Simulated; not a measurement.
# CrTe: parallel and opposed starts

Wanted: the moments of CrTe and the energy of each order that was tried.

Program: an electronic-structure code. Level of theory: PBEsol with U = 3.5 eV on Cr d; plane-wave spin-polarised DFT, collinear, default PAW files, self-consistent single point. Results are calculated unless marked as measured.

**Measured values to reproduce.**

“Strong intrinsic room-temperature ferromagnetism in freestanding non-van der Waals ultrathin 2D crystals” (2021, pmc:8478980) reports for CrTe, NiAs-type hexagonal, by vibrating sample magnetometry (bulk CrTe grown from CrCl3 and Te, 2 K): moment (saturation moment per Cr, bulk) about 2.3 μB [saturation magnetization of bulk powder-grown sample converted to moment per Cr].

### 1. Set-up

Symmetry: P6_3/mmc, No. 194, hexagonal system. The conventional cell has a = 3.981 Å, b = 3.981 Å, c = 6.211 Å, α = 90.00°, β = 90.00°, γ = 120.00°. Cr has 6 Te at 2.77 Å and 2 Cr at 3.11 Å nearest. Nearest to Te lie 6 Cr at 2.77 Å. Farther neighbours and most contacts between anions are not listed.

As a file:

```cif
data_structure
_symmetry_space_group_name_H-M 'P 1'
_symmetry_Int_Tables_number 1
_cell_length_a 3.9810
_cell_length_b 3.9810
_cell_length_c 6.2110
_cell_angle_alpha 90.000
_cell_angle_beta 90.000
_cell_angle_gamma 120.000
_cell_volume 85.25
loop_
_atom_site_label
_atom_site_type_symbol
_atom_site_fract_x
_atom_site_fract_y
_atom_site_fract_z
_atom_site_occupancy
Cr1 Cr 0.00000 0.00000 0.00000 1
Cr2 Cr 0.00000 0.00000 0.50000 1
Te3 Te 0.33333 0.66667 0.25000 1
Te4 Te 0.66667 0.33333 0.75000 1
```

### 2. Run 1 (ferro ++)

The first start has every moment pointing the same way.

input.yaml reads:

```yaml
crystal:
  lattice:
    - [3.981, 0.0, 0.0]
    - [-1.9905, 3.4476471325, 0.0]
    - [0.0, 0.0, 6.211]
  atoms:
    - { symbol: Cr, position: [0.0, 0.0, 0.0], spin: 3.0 }
    - { symbol: Cr, position: [0.0, 0.0, 0.5], spin: 3.0 }
    - { symbol: Te, position: [0.3333333333, 0.6666666667, 0.25] }
    - { symbol: Te, position: [0.6666666667, 0.3333333333, 0.75] }
magnetization:
  spin_polarized: true
kpoints:
  mp_grid: { grid: [8, 8, 6] }
hamiltonian:
  xc: pbesol
  hubbard: { sites: [{ species: Cr, l: d, u_eff: 3.5 }] }
scf:
  occupations: { method: fermi_dirac, width: 0.1 }
checkpoint:
  write: ground.run
  compress: false
  write_wavefunctions: false
  write_every: 100000
output:
  write_density: true
  write_potential: true
  elf: true
  volumetric_format: npy
```

Started as:

```console
dft run input.yaml --threads 2 --pin off --max-ram 5120MiB --backend cpu --events-out ev --progress --plain --runs-dir out
```

Numbers of over 12 decimals in the logs are rounded to 6 here.

What it wrote:

```text
Cr: projections on atomic orbitals take those of the free atom [Ne] 3s2 3p6 3d5 4s1, of charge +0.00 (hamiltonian.pseudopotentials.projection_atoms); the dataset's partial waves leave at most 7.0e-7 of an orbital's norm unspanned inside its sphere
Te: projections on atomic orbitals take those of the free atom [Kr] 4d10 5s2 5p4, of charge +0.00 (hamiltonian.pseudopotentials.projection_atoms); the dataset's partial waves leave at most 7.8e-6 of an orbital's norm unspanned inside its sphere
Engine: dft, aarch64-unknown-linux-gnu
Pseudopotentials: kind: paw
Pseudopotential: Cr, paw, valence charge 14, recommended cutoff 420 eV (normal), Cr.paw
Pseudopotential: Te, paw, valence charge 16, recommended cutoff 420 eV (normal), Te.paw
Functional definition: PBEsol
  exchange = pbesol_x
  correlation = pbesol_c
Crystal: 4 atoms, lattice volume = 85.246 Å³
Basis set: ecut = 420 eV, 1701 PW (Γ)
Bands: 40, of which v1, the nominal top of the filled ones, is band 30 counted from 1 (29 counted from 0)
Symmetry: 24 space group operations
Space group: P63/mmc (ITA 194), of the structure as read, at distance tolerance 4.4e-5 Å
Magnetic group: BNS 194.263 (UNI 1493), of the structure as read, at distance tolerance 4.4e-5 Å
k-points: 40 of 384
Non-local potential: Cr, projectors of the file, l = 0: 3, l = 1: 2, l = 2: 3, l = 3: 1
Non-local potential: Te, projectors of the file, l = 0: 2, l = 1: 2, l = 2: 2, l = 3: 2
PAW form: soft (Blöchl's): semilocal exchange-correlation on the pseudo side does not see the compensation charge
PAW frozen core: Cr, regenerated for the run's functional, and the local potential with it (the file was generated under x = pbe(κ = 0.804, μ = 0.219515), c = pbe(β = 0.066725))
PAW frozen core: Te, regenerated for the run's functional, and the local potential with it (the file was generated under x = pbe(κ = 0.804, μ = 0.219515), c = pbe(β = 0.066725))
PAW one-centre angular grid: Cr, 590 points (default); XC on 64 Gauss nodes
PAW one-centre angular grid: Te, 590 points (default); XC on 64 Gauss nodes
Initial density: superposition of atomic densities (chi_scale 0.1, normalization cell)
Starting moments: Σ|m| = 6 μB on 2 of 4 sites
Initial wavefunctions: pseudopotential atomic-orbital guess
Functional: x = pbesol(κ = 0.804, μ = 0.123457), c = pbesol(β = 0.046)
SCF iter   1: F=—  HF=-20497.448909 eV  |F-HF|=—  |Δ(HF+E_count)|=         —  Δρ=4.85e-2 (↑3.22e-2 ↓4.85e-2)  dr2=4.62e0  dr2_m=4.35e-1  M=7.793 μB ∫|m|=7.997 μB  β_m=1.00  ethr=3.10e-3  ⟨swp⟩=6.3  Hψ=12255  notcnv=0
preconditioner: auto → Kerker (q_TF=auto, 2.573 Å⁻¹)  [metal: Δε(μ)=0.071 eV  Ē_g=8.291 eV  σ=0.100 eV  W_gap=0.18  n_scr=22 (ndim 8)  ℏωp=19.7 eV  f_vac=0.000  D(μ)=1.95/eV (n_scr^D=10)]
spin=Collinear: Kerker preconditioning applied to the charge; magnetization (m = ρ↑ − ρ↓) channel mixes plain (no charge-response kernel on spin).
SCF iter   2: F=—  HF=-20497.743600 eV  |F-HF|=—  |Δ(HF+E_count)|=   2.95e-1  Δρ=2.52e-2 (↑9.38e-3 ↓2.52e-2)  dr2=7.94e-1  dr2_m=1.46e-1  M=7.996 μB ∫|m|=8.605 μB  β_m=1.00  ethr=3.10e-3  ⟨swp⟩=2.6  Hψ=5935  notcnv=0  defer=104
SCF iter   3: F=—  HF=-20497.802403 eV  |F-HF|=—  |Δ(HF+E_count)|=   5.88e-2  Δρ=1.04e-2 (↑1.04e-2 ↓8.78e-3)  dr2=9.77e-2  dr2_m=3.81e-2  M=8.000 μB ∫|m|=8.843 μB  β_m=1.00  ethr=1.32e-3  ⟨swp⟩=2.0  Hψ=4315  notcnv=0  defer=104
SCF iter   4: F=—  HF=-20497.951876 eV  |F-HF|=—  |Δ(HF+E_count)|=   1.49e-1  Δρ=1.63e-3 (↑1.55e-3 ↓1.63e-3)  dr2=4.41e-3  dr2_m=9.01e-4  M=8.000 μB ∫|m|=8.922 μB  β_m=1.00  ethr=1.63e-4  ⟨swp⟩=2.0  Hψ=6126  notcnv=0  defer=104
SCF iter   5: F=—  HF=-20498.101635 eV  |F-HF|=—  |Δ(HF+E_count)|=   1.50e-1  Δρ=2.81e-3 (↑2.81e-3 ↓8.07e-4)  dr2=9.89e-3  dr2_m=1.73e-3  M=8.001 μB ∫|m|=8.977 μB  β_m=0.30  ethr=7.35e-6  ⟨swp⟩=2.4  Hψ=5507  notcnv=0  defer=104
Mixer restart at iter 5: flushing history
spin-set hold released at iteration 5 (site moments contracting): the magnetisation degrees of freedom join the quasi-Newton model from the next iteration; the mixer history was flushed
SCF iter   6: F=—  HF=-20498.181253 eV  |F-HF|=—  |Δ(HF+E_count)|=   7.96e-2  Δρ=2.88e-3 (↑2.88e-3 ↓6.93e-4)  dr2=9.51e-3  dr2_m=1.89e-3  M=8.001 μB ∫|m|=8.999 μB  β_m=0.65  ethr=7.35e-6  ⟨swp⟩=1.5  Hψ=3624  notcnv=0  defer=104
SCF iter   7: F=—  HF=-20498.259721 eV  |F-HF|=—  |Δ(HF+E_count)|=   7.85e-2  Δρ=1.43e-3 (↑1.43e-3 ↓6.37e-4)  dr2=2.09e-3  dr2_m=1.97e-4  M=8.001 μB ∫|m|=9.040 μB  β_m=0.56  ethr=7.35e-6  ⟨swp⟩=2.1  Hψ=5977  notcnv=0  defer=104
SCF iter   8: F=—  HF=-20498.259584 eV  |F-HF|=—  |Δ(HF+E_count)|=   1.37e-4  Δρ=3.40e-4 (↑2.71e-4 ↓3.40e-4)  dr2=3.13e-4  dr2_m=2.45e-5  M=8.001 μB ∫|m|=9.047 μB  β_m=0.78  ethr=3.48e-6  ⟨swp⟩=2.0  Hψ=5207  notcnv=0  defer=104
SCF iter   9: F=—  HF=-20498.259690 eV  |F-HF|=—  |Δ(HF+E_count)|=   1.07e-4  Δρ=1.53e-4 (↑1.53e-4 ↓1.24e-4)  dr2=7.40e-5  dr2_m=1.18e-6  M=8.001 μB ∫|m|=9.050 μB  β_m=0.89  ethr=5.22e-7  ⟨swp⟩=2.0  Hψ=3881  notcnv=0  defer=104
SCF iter  10: F=—  HF=-20498.259691 eV  |F-HF|=—  |Δ(HF+E_count)|=   2.95e-7  Δρ=4.24e-5 (↑4.24e-5 ↓3.26e-5)  dr2=6.60e-6  dr2_m=1.33e-7  M=8.001 μB ∫|m|=9.052 μB  β_m=0.94  ethr=1.23e-7  ⟨swp⟩=2.0  Hψ=4060  notcnv=0  defer=104
SCF iter  11: F=—  HF=-20498.259693 eV  |F-HF|=—  |Δ(HF+E_count)|=   1.78e-6  Δρ=2.67e-5 (↑2.67e-5 ↓1.74e-5)  dr2=2.23e-6  dr2_m=3.73e-8  M=8.001 μB ∫|m|=9.052 μB  β_m=0.97  ethr=1.10e-8  ⟨swp⟩=2.0  Hψ=3713  notcnv=0  defer=104
SCF iter  12: F=—  HF=-20498.259692 eV  |F-HF|=—  |Δ(HF+E_count)|=   1.51e-7  Δρ=1.26e-5 (↑1.26e-5 ↓2.46e-6)  dr2=1.23e-7  dr2_m=3.02e-8  M=8.001 μB ∫|m|=9.051 μB  β_m=0.99  ethr=3.71e-9  ⟨swp⟩=2.0  Hψ=3852  notcnv=0  defer=104
SCF iter  13: F=-20498.259692 eV  HF=-20498.259692 eV  |F-HF|=1.70e-9  |Δ(HF+E_count)|=   6.72e-9  Δρ=1.68e-6 (↑1.68e-6 ↓8.63e-7)  dr2=3.37e-9  dr2_m=5.73e-10  M=8.001 μB ∫|m|=9.051 μB  ethr=1.67e-10  ⟨swp⟩=5.4  Hψ=7600  notcnv=0
SCF 1 converged in 13 iterations: F = -20498.259692 eV  dr2 = 3.37e-9
  greatest PAW one-centre occupation: 1.000 electrons in one spin orbital (limit 2), on the Cr atom at site 1 (counted from 0), in its partial waves of l = 0
SCF converged after 13 iterations
Magnetization: 8.0006 μB (34.0003 up, 25.9997 down)
Absolute magnetization: 9.0610 μB (∫|ρ↑−ρ↓|, with the PAW one-centre terms)
Spin contamination: 0.4484 ħ² per cell (⟨S²⟩ above its minimum at these occupations)
Per-site moments (μB) at R_I (Å): [(3.860710, 1.144182), (3.860710, 1.144182), (-0.209826, 1.144182), (-0.209826, 1.144182)]
Free energy (F): -20498.259692 eV
Harris-Foulkes:  -20498.259692 eV  (|F-HF|=1.70e-9)
Internal energy: -20498.221100 eV  (E = F + TS)
E sigma→0 (E₀):  -20498.240396 eV
Entropy (-TS):   -0.038593 eV (-9.648 meV/atom)
Fermi energy:    12.999149 eV
--- Per-component energies (eV) ---
  E_band       = -860.045320
  E_kinetic    = 1055.437358
  E_local      = -5289.332326  (includes V_loc(G=0)·N_el)
  E_nonlocal   = -437.259050
  E_hartree    = 2822.870892
  E_xc         = -523.486806
  E_vxc        = -562.828192  (∫ρ·V_xc dr)
  E_hubbard    = 2.337028  (on-site DFT+U / exact-exchange correction)
  E_vhub       = -12.753655  (the Hubbard potential's part of the band-sum identity)
  E_paw        = -11518.276472  (= ΣΔE_a)
  E_vpaw       = -1259.056200  (= ΣTr[D̂ρ^β])
  E_aug_tail   = 0.000331  (compensation charges beyond the density's cutoff)
  E_ewald      = -6611.581683
  E_core_change = 1.069629  (= ΣΔE_core)
  E_smearing   = -0.038593  (= −TS)
  E_closure    = 0.000000  (closes the sum)
  Σ components = -20498.259692   (vs F -20498.259692, Δ=0.00e0)
--- Band table (eV; the first three rows and the last of 80) ---
  k-point 0 ↑: bands = [... 26 lower, 9.8197, 9.8197, 10.7710, 10.7710, 11.7387, 12.2426, 12.2426, 12.9026, ... 6 higher]
  k-point 1 ↑: bands = [... 26 lower, 9.7064, 9.7064, 10.5290, 10.5290, 11.5515, 12.3122, 12.5935, 12.5935, ... 6 higher]
  k-point 2 ↑: bands = [... 26 lower, 9.6558, 9.6558, 10.1629, 10.1629, 11.1682, 11.3529, 13.2671, 13.2671, ... 6 higher]
  k-point 39 ↓: bands = [... 26 lower, 15.5682, 15.5682, 16.2851, 16.2851, 16.7740, 16.7740, 17.0543, 17.0543, ... 6 higher]
Occupation matrices written to <dir>
```

Elapsed: 9.2 s, on 2 threads of Arm Neoverse V2, shared host; peak memory 0.56 GiB; 17 s of CPU time.

The column dr2 measures how far the density is from self-consistency, as an energy; F and HF (Harris–Foulkes) agree once it is small.

Site moment by atom:

```
atom  site moment (μB)
 Cr1              3.86
 Cr2              3.86
 Te3             -0.21
 Te4             -0.21
```

The run ends ferromagnetic, with moments up to 3.86 μB.

Spin density in the ac plane at fractional y = 0.000, with atoms of Cr within 0.2 Å of it.

Values in e/Å³, 21 rows by 14 columns, each cell a mean:
```
3.9 2.4 0.9 0.3 0.1 0.0 0.0 0.0 0.0 0.0 0.1 0.4 1.3 2.9
1.6 1.1 0.4 0.2 0.1 0.0 0.0 0.0 0.0 0.0 0.1 0.2 0.6 1.2
0.4 0.3 0.2 0.1 0.0 0.0 0.0 0.0 0.0 0.0 0.0 0.1 0.2 0.3
0.1 0.1 0.1 0.0 0.0 0.0 0.0 0.0 0.0 0.0 0.0 0.0 0.1 0.1
0.1 0.1 0.0 0.0 0.0 0.0 0.0 0.0 0.0 0.0 0.0 0.0 0.0 0.1
0.1 0.1 0.0 0.0 0.0 0.0 0.0 0.0 0.0 0.0 0.0 0.0 0.0 0.1
0.2 0.1 0.1 0.0 0.0 0.0 0.0 0.0 0.0 0.0 0.0 0.0 0.1 0.1
0.5 0.4 0.2 0.1 0.0 0.0 0.0 0.0 0.0 0.0 0.0 0.1 0.2 0.4
1.8 1.2 0.5 0.2 0.1 0.0 0.0 0.0 0.0 0.0 0.1 0.2 0.7 1.4
4.3 2.7 0.9 0.3 0.1 0.0 0.0 0.0 0.0 0.0 0.1 0.4 1.4 3.2
5.1 3.1 1.1 0.3 0.1 0.0 0.0 0.0 0.0 0.1 0.1 0.4 1.6 3.7
2.6 1.7 0.6 0.2 0.1 0.0 0.0 0.0 0.0 0.0 0.1 0.3 0.9 2.0
0.8 0.6 0.3 0.1 0.0 0.0 0.0 0.0 0.0 0.0 0.1 0.1 0.3 0.7
0.2 0.2 0.1 0.0 0.0 0.0 0.0 0.0 0.0 0.0 0.0 0.1 0.1 0.2
0.1 0.1 0.0 0.0 0.0 0.0 0.0 0.0 0.0 0.0 0.0 0.0 0.1 0.1
0.1 0.1 0.0 0.0 0.0 0.0 0.0 0.0 0.0 0.0 0.0 0.0 0.0 0.1
0.1 0.1 0.0 0.0 0.0 0.0 0.0 0.0 0.0 0.0 0.0 0.0 0.1 0.1
0.3 0.2 0.1 0.1 0.0 0.0 0.0 0.0 0.0 0.0 0.0 0.1 0.1 0.2
0.9 0.6 0.3 0.1 0.0 0.0 0.0 0.0 0.0 0.0 0.1 0.2 0.4 0.7
3.1 2.0 0.7 0.2 0.1 0.0 0.0 0.0 0.0 0.0 0.1 0.3 1.1 2.4
5.3 3.2 1.1 0.3 0.1 0.0 0.0 0.0 0.0 0.1 0.1 0.4 1.6 3.9
```
Columns run along a (4.0 Å), rows up along c (6.2 Å). Atoms in or near the plane, at fractional coordinates: Cr at (0.00, 0.00), Cr at (0.00, 0.50).

Valence density in the ac plane at fractional y = 0.000, with atoms of Cr within 0.2 Å of it. It is the smooth field of the valence electrons, not physical close to the nuclei.

Ten steps, logarithmic in the rise over the least value, from '0' (0 e/Å³) to '9' (20 e/Å³), each cell a mean:
```
98520000001368
76310000000246
32100001000112
10000111110000
00001111110000
00001111110000
11000111110001
43110000000123
76410000000257
98620000001378
98620000001379
87420000001257
54210000000134
21100111100011
00000111110000
00001111110000
00000111110000
22100011100012
54210000000135
87520000001368
99620000001379
```
Columns run along a (4.0 Å), rows up along c (6.2 Å). Atoms in or near the plane, at fractional coordinates: Cr at (0.00, 0.00), Cr at (0.00, 0.50).

ELF in the ac plane at fractional y = 0.000, with atoms of Cr within 0.2 Å of it. It is the smooth field of the valence electrons, not physical close to the nuclei.

Ten even steps from '_' (0.14) to '@' (0.93), each cell a mean:
```
@@%%==..____......____..**%%
##++::__..::------::____--**
::..____--==++++++==::____..
______::==++++++++++==..____
____..--++++++++++++==--..__
____..--++++++++++++==::..__
______::==++++++++++--..____
--..____::====++====::____::
##**::____::::::::..____==**
@@%%++..______________::**@@
@@@@++..______________::##@@
%%##--____..::::::..__..++##
==--____::--======--..__..--
______..--++++++++++--..____
____..--++++++++++++==::____
____..--++++++++++++++--..__
____..--++++++++++++==::____
..____..--++++++++==::______
++--..__..--======--..__::==
@@##==____..........__..++%%
@@@@++..______________::##@@
```
Columns run along a (4.0 Å), rows up along c (6.2 Å). Atoms in or near the plane, at fractional coordinates: Cr at (0.00, 0.00), Cr at (0.00, 0.50).

### 3. Run 2 (antiferro q=(0,0,1/2) +−+−)

Wavevectors q are in fractions of the reciprocal vectors of the first cell as typed.

Opposed moments come next; the k mesh has the same density, so that energies compare.

The shells start from the occupation matrices of the lowest run so far, in the hope that the orders share one orbital state.

The cell is doubled to 8 atoms to hold this order.

input.yaml reads:

```yaml
crystal:
  lattice:
    - [3.981, 0.0, 0.0]
    - [-1.9905, 3.4476471325, 0.0]
    - [0.0, 0.0, 12.422]
  atoms:
    - { symbol: Cr, position: [0.0, 0.0, 0.0], spin: 3.0 }
    - { symbol: Cr, position: [0.0, 0.0, 0.5], spin: -3.0 }
    - { symbol: Cr, position: [0.0, 0.0, 0.25], spin: 3.0 }
    - { symbol: Cr, position: [0.0, 0.0, 0.75], spin: -3.0 }
    - { symbol: Te, position: [0.3333333333, 0.6666666667, 0.125] }
    - { symbol: Te, position: [0.3333333333, 0.6666666667, 0.625] }
    - { symbol: Te, position: [0.6666666667, 0.3333333333, 0.375] }
    - { symbol: Te, position: [0.6666666667, 0.3333333333, 0.875] }
magnetization:
  spin_polarized: true
kpoints:
  mp_grid: { grid: [8, 8, 3] }
hamiltonian:
  xc: pbesol
  hubbard:
    occupation_matrices:
      a0_more:
        matrix:
          - [0.9763, 0.0, 0.0, 0.0, 0.0]
          - [0.0, 0.8836, 0.0, 0.0, -0.0697]
          - [0.0, 0.0, 0.8836, -0.0697, 0.0]
          - [0.0, 0.0, -0.0697, 0.9325, 0.0]
          - [0.0, -0.0697, 0.0, 0.0, 0.9325]
      a0_less:
        matrix:
          - [0.0425, 0.0, 0.0, 0.0, 0.0]
          - [0.0, 0.098, 0.0, 0.0, 0.0468]
          - [0.0, 0.0, 0.098, 0.0468, 0.0]
          - [0.0, 0.0, 0.0468, 0.0662, 0.0]
          - [0.0, 0.0468, 0.0, 0.0, 0.0662]
      a1_more:
        matrix:
          - [0.9763, 0.0, 0.0, 0.0, 0.0]
          - [0.0, 0.8836, 0.0, 0.0, 0.0697]
          - [0.0, 0.0, 0.8836, 0.0697, 0.0]
          - [0.0, 0.0, 0.0697, 0.9325, 0.0]
          - [0.0, 0.0697, 0.0, 0.0, 0.9325]
      a1_less:
        matrix:
          - [0.0425, 0.0, 0.0, 0.0, 0.0]
          - [0.0, 0.098, 0.0, 0.0, -0.0468]
          - [0.0, 0.0, 0.098, -0.0468, 0.0]
          - [0.0, 0.0, -0.0468, 0.0662, 0.0]
          - [0.0, -0.0468, 0.0, 0.0, 0.0662]
    sites:
      - { site: 0, l: d, u_eff: 3.5, starting_ns: [{ spin: up, occupation_matrix: a0_more }, { spin: down, occupation_matrix: a0_less }] }
      - { site: 1, l: d, u_eff: 3.5, starting_ns: [{ spin: up, occupation_matrix: a0_less }, { spin: down, occupation_matrix: a0_more }] }
      - { site: 2, l: d, u_eff: 3.5, starting_ns: [{ spin: up, occupation_matrix: a1_more }, { spin: down, occupation_matrix: a1_less }] }
      - { site: 3, l: d, u_eff: 3.5, starting_ns: [{ spin: up, occupation_matrix: a1_less }, { spin: down, occupation_matrix: a1_more }] }
scf:
  occupations: { method: fermi_dirac, width: 0.1 }
  lower_state_search: "off"
checkpoint:
  write: ground.run
  compress: false
  write_wavefunctions: false
  write_every: 100000
```

What it wrote:

```text
[...]
Crystal: 8 atoms, lattice volume = 170.493 Å³
Basis set: ecut = 420 eV, 3365 PW (Γ)
Bands: 80, of which v1, the nominal top of the filled ones, is band 60 counted from 1 (59 counted from 0)
Symmetry: 12 space group operations
[...]
k-points: 20 of 192 (time reversal used)
[...]
Starting moments: Σ|m| = 12 μB on 4 of 8 sites
Starting magnetic order: antiferromagnet; a translation exchanges its spin sublattices: spin-degenerate at every k-point
[...]
SCF iter   1: F=—  HF=-40995.609410 eV  |F-HF|=—  |Δ(HF+E_count)|=         —  Δρ=4.13e-2 (↑4.13e-2 ↓4.13e-2)  dr2=9.02e0  dr2_m=9.41e-1  M=0.000 μB ∫|m|=15.852 μB  β_m=1.00  ethr=3.10e-3  ⟨swp⟩=5.5  Hψ=5805  notcnv=0  defer=38
[...]
SCF iter  13: F=-40995.982798 eV  HF=-40995.982798 eV  |F-HF|=2.64e-8  |Δ(HF+E_count)|=   9.34e-8  Δρ=2.11e-6 (↑2.11e-6 ↓2.11e-6)  dr2=6.25e-8  dr2_m=7.54e-10  M=0.000 μB ∫|m|=17.675 μB  ethr=8.33e-11  ⟨swp⟩=2.0  Hψ=3659  notcnv=0
SCF 1 converged in 13 iterations: F = -40995.982798 eV  dr2 = 6.25e-8
[...]
SCF converged after 13 iterations
Magnetization: 0.0000 μB (60.0000 up, 60.0000 down)
Absolute magnetization: 17.6911 μB (∫|ρ↑−ρ↓|, with the PAW one-centre terms)
[...]
Per-site moments (μB) at R_I (Å): [(3.833371, 1.144182), (-3.833371, 1.144182), (3.833371, 1.144182), (-3.833371, 1.144182), (-0.198828, 1.144182), (0.198828, 1.144182), (-6.3824366863695e-16, 1.144182), (8.674318141780234e-16, 1.144182)]
Free energy (F): -40995.982798 eV
[...]
Internal energy: -40995.871364 eV  (E = F + TS)
E sigma→0 (E₀):  -40995.927081 eV
Entropy (-TS):   -0.111433 eV (-13.929 meV/atom)
Fermi energy:    12.990922 eV
[...]
--- Specified on-site occupations, and those of the state reported ---
  electrons in the specified blocks: 19.9176 specified, 19.9138 found
  site 0 (l=d) ↑: largest change of an orbital's occupation 0.0142; electrons 4.6085 specified, 4.5851 found; spectral distance 0.0206
[...]
site 1 (l=d) ↓: largest change of an orbital's occupation 0.0142; electrons 4.6085 specified, 4.5851 found; spectral distance 0.0206
[...]
Occupation matrices written to <dir>
```

Run time: 17 s. Hardware: 2 threads; peak memory 0.72 GiB; 33 s of CPU time.

Site moment by atom:

```
atom  site moment (μB)
 Cr1              3.83
 Cr2             -3.83
 Cr3              3.83
 Cr4             -3.83
 Te5             -0.20
 Te6              0.20
 Te7              0.00
 Te8              0.00
```

The run ends antiferromagnetic, with moments up to 3.83 μB, 67.1 meV an atom above the first run in free energy.

[end of part 1 of 2]

[Logs and program files are shortened in this print: banners, set-up blocks, solver, clock and traceback lines can be left out without a mark of their own.]

[Logs are printed without paths, hosts, clocks, repeated set-up lines and the standing remarks that a program may print on its own settings, such as how far it seeks lower states.]

[Hosts, paths, dates, database ids (printed as entryN), source tags and the programs' standing remarks are cut or masked in the printed files.]

[Where a cell is said to come from a database of computed structures, the database is the Materials Project.]
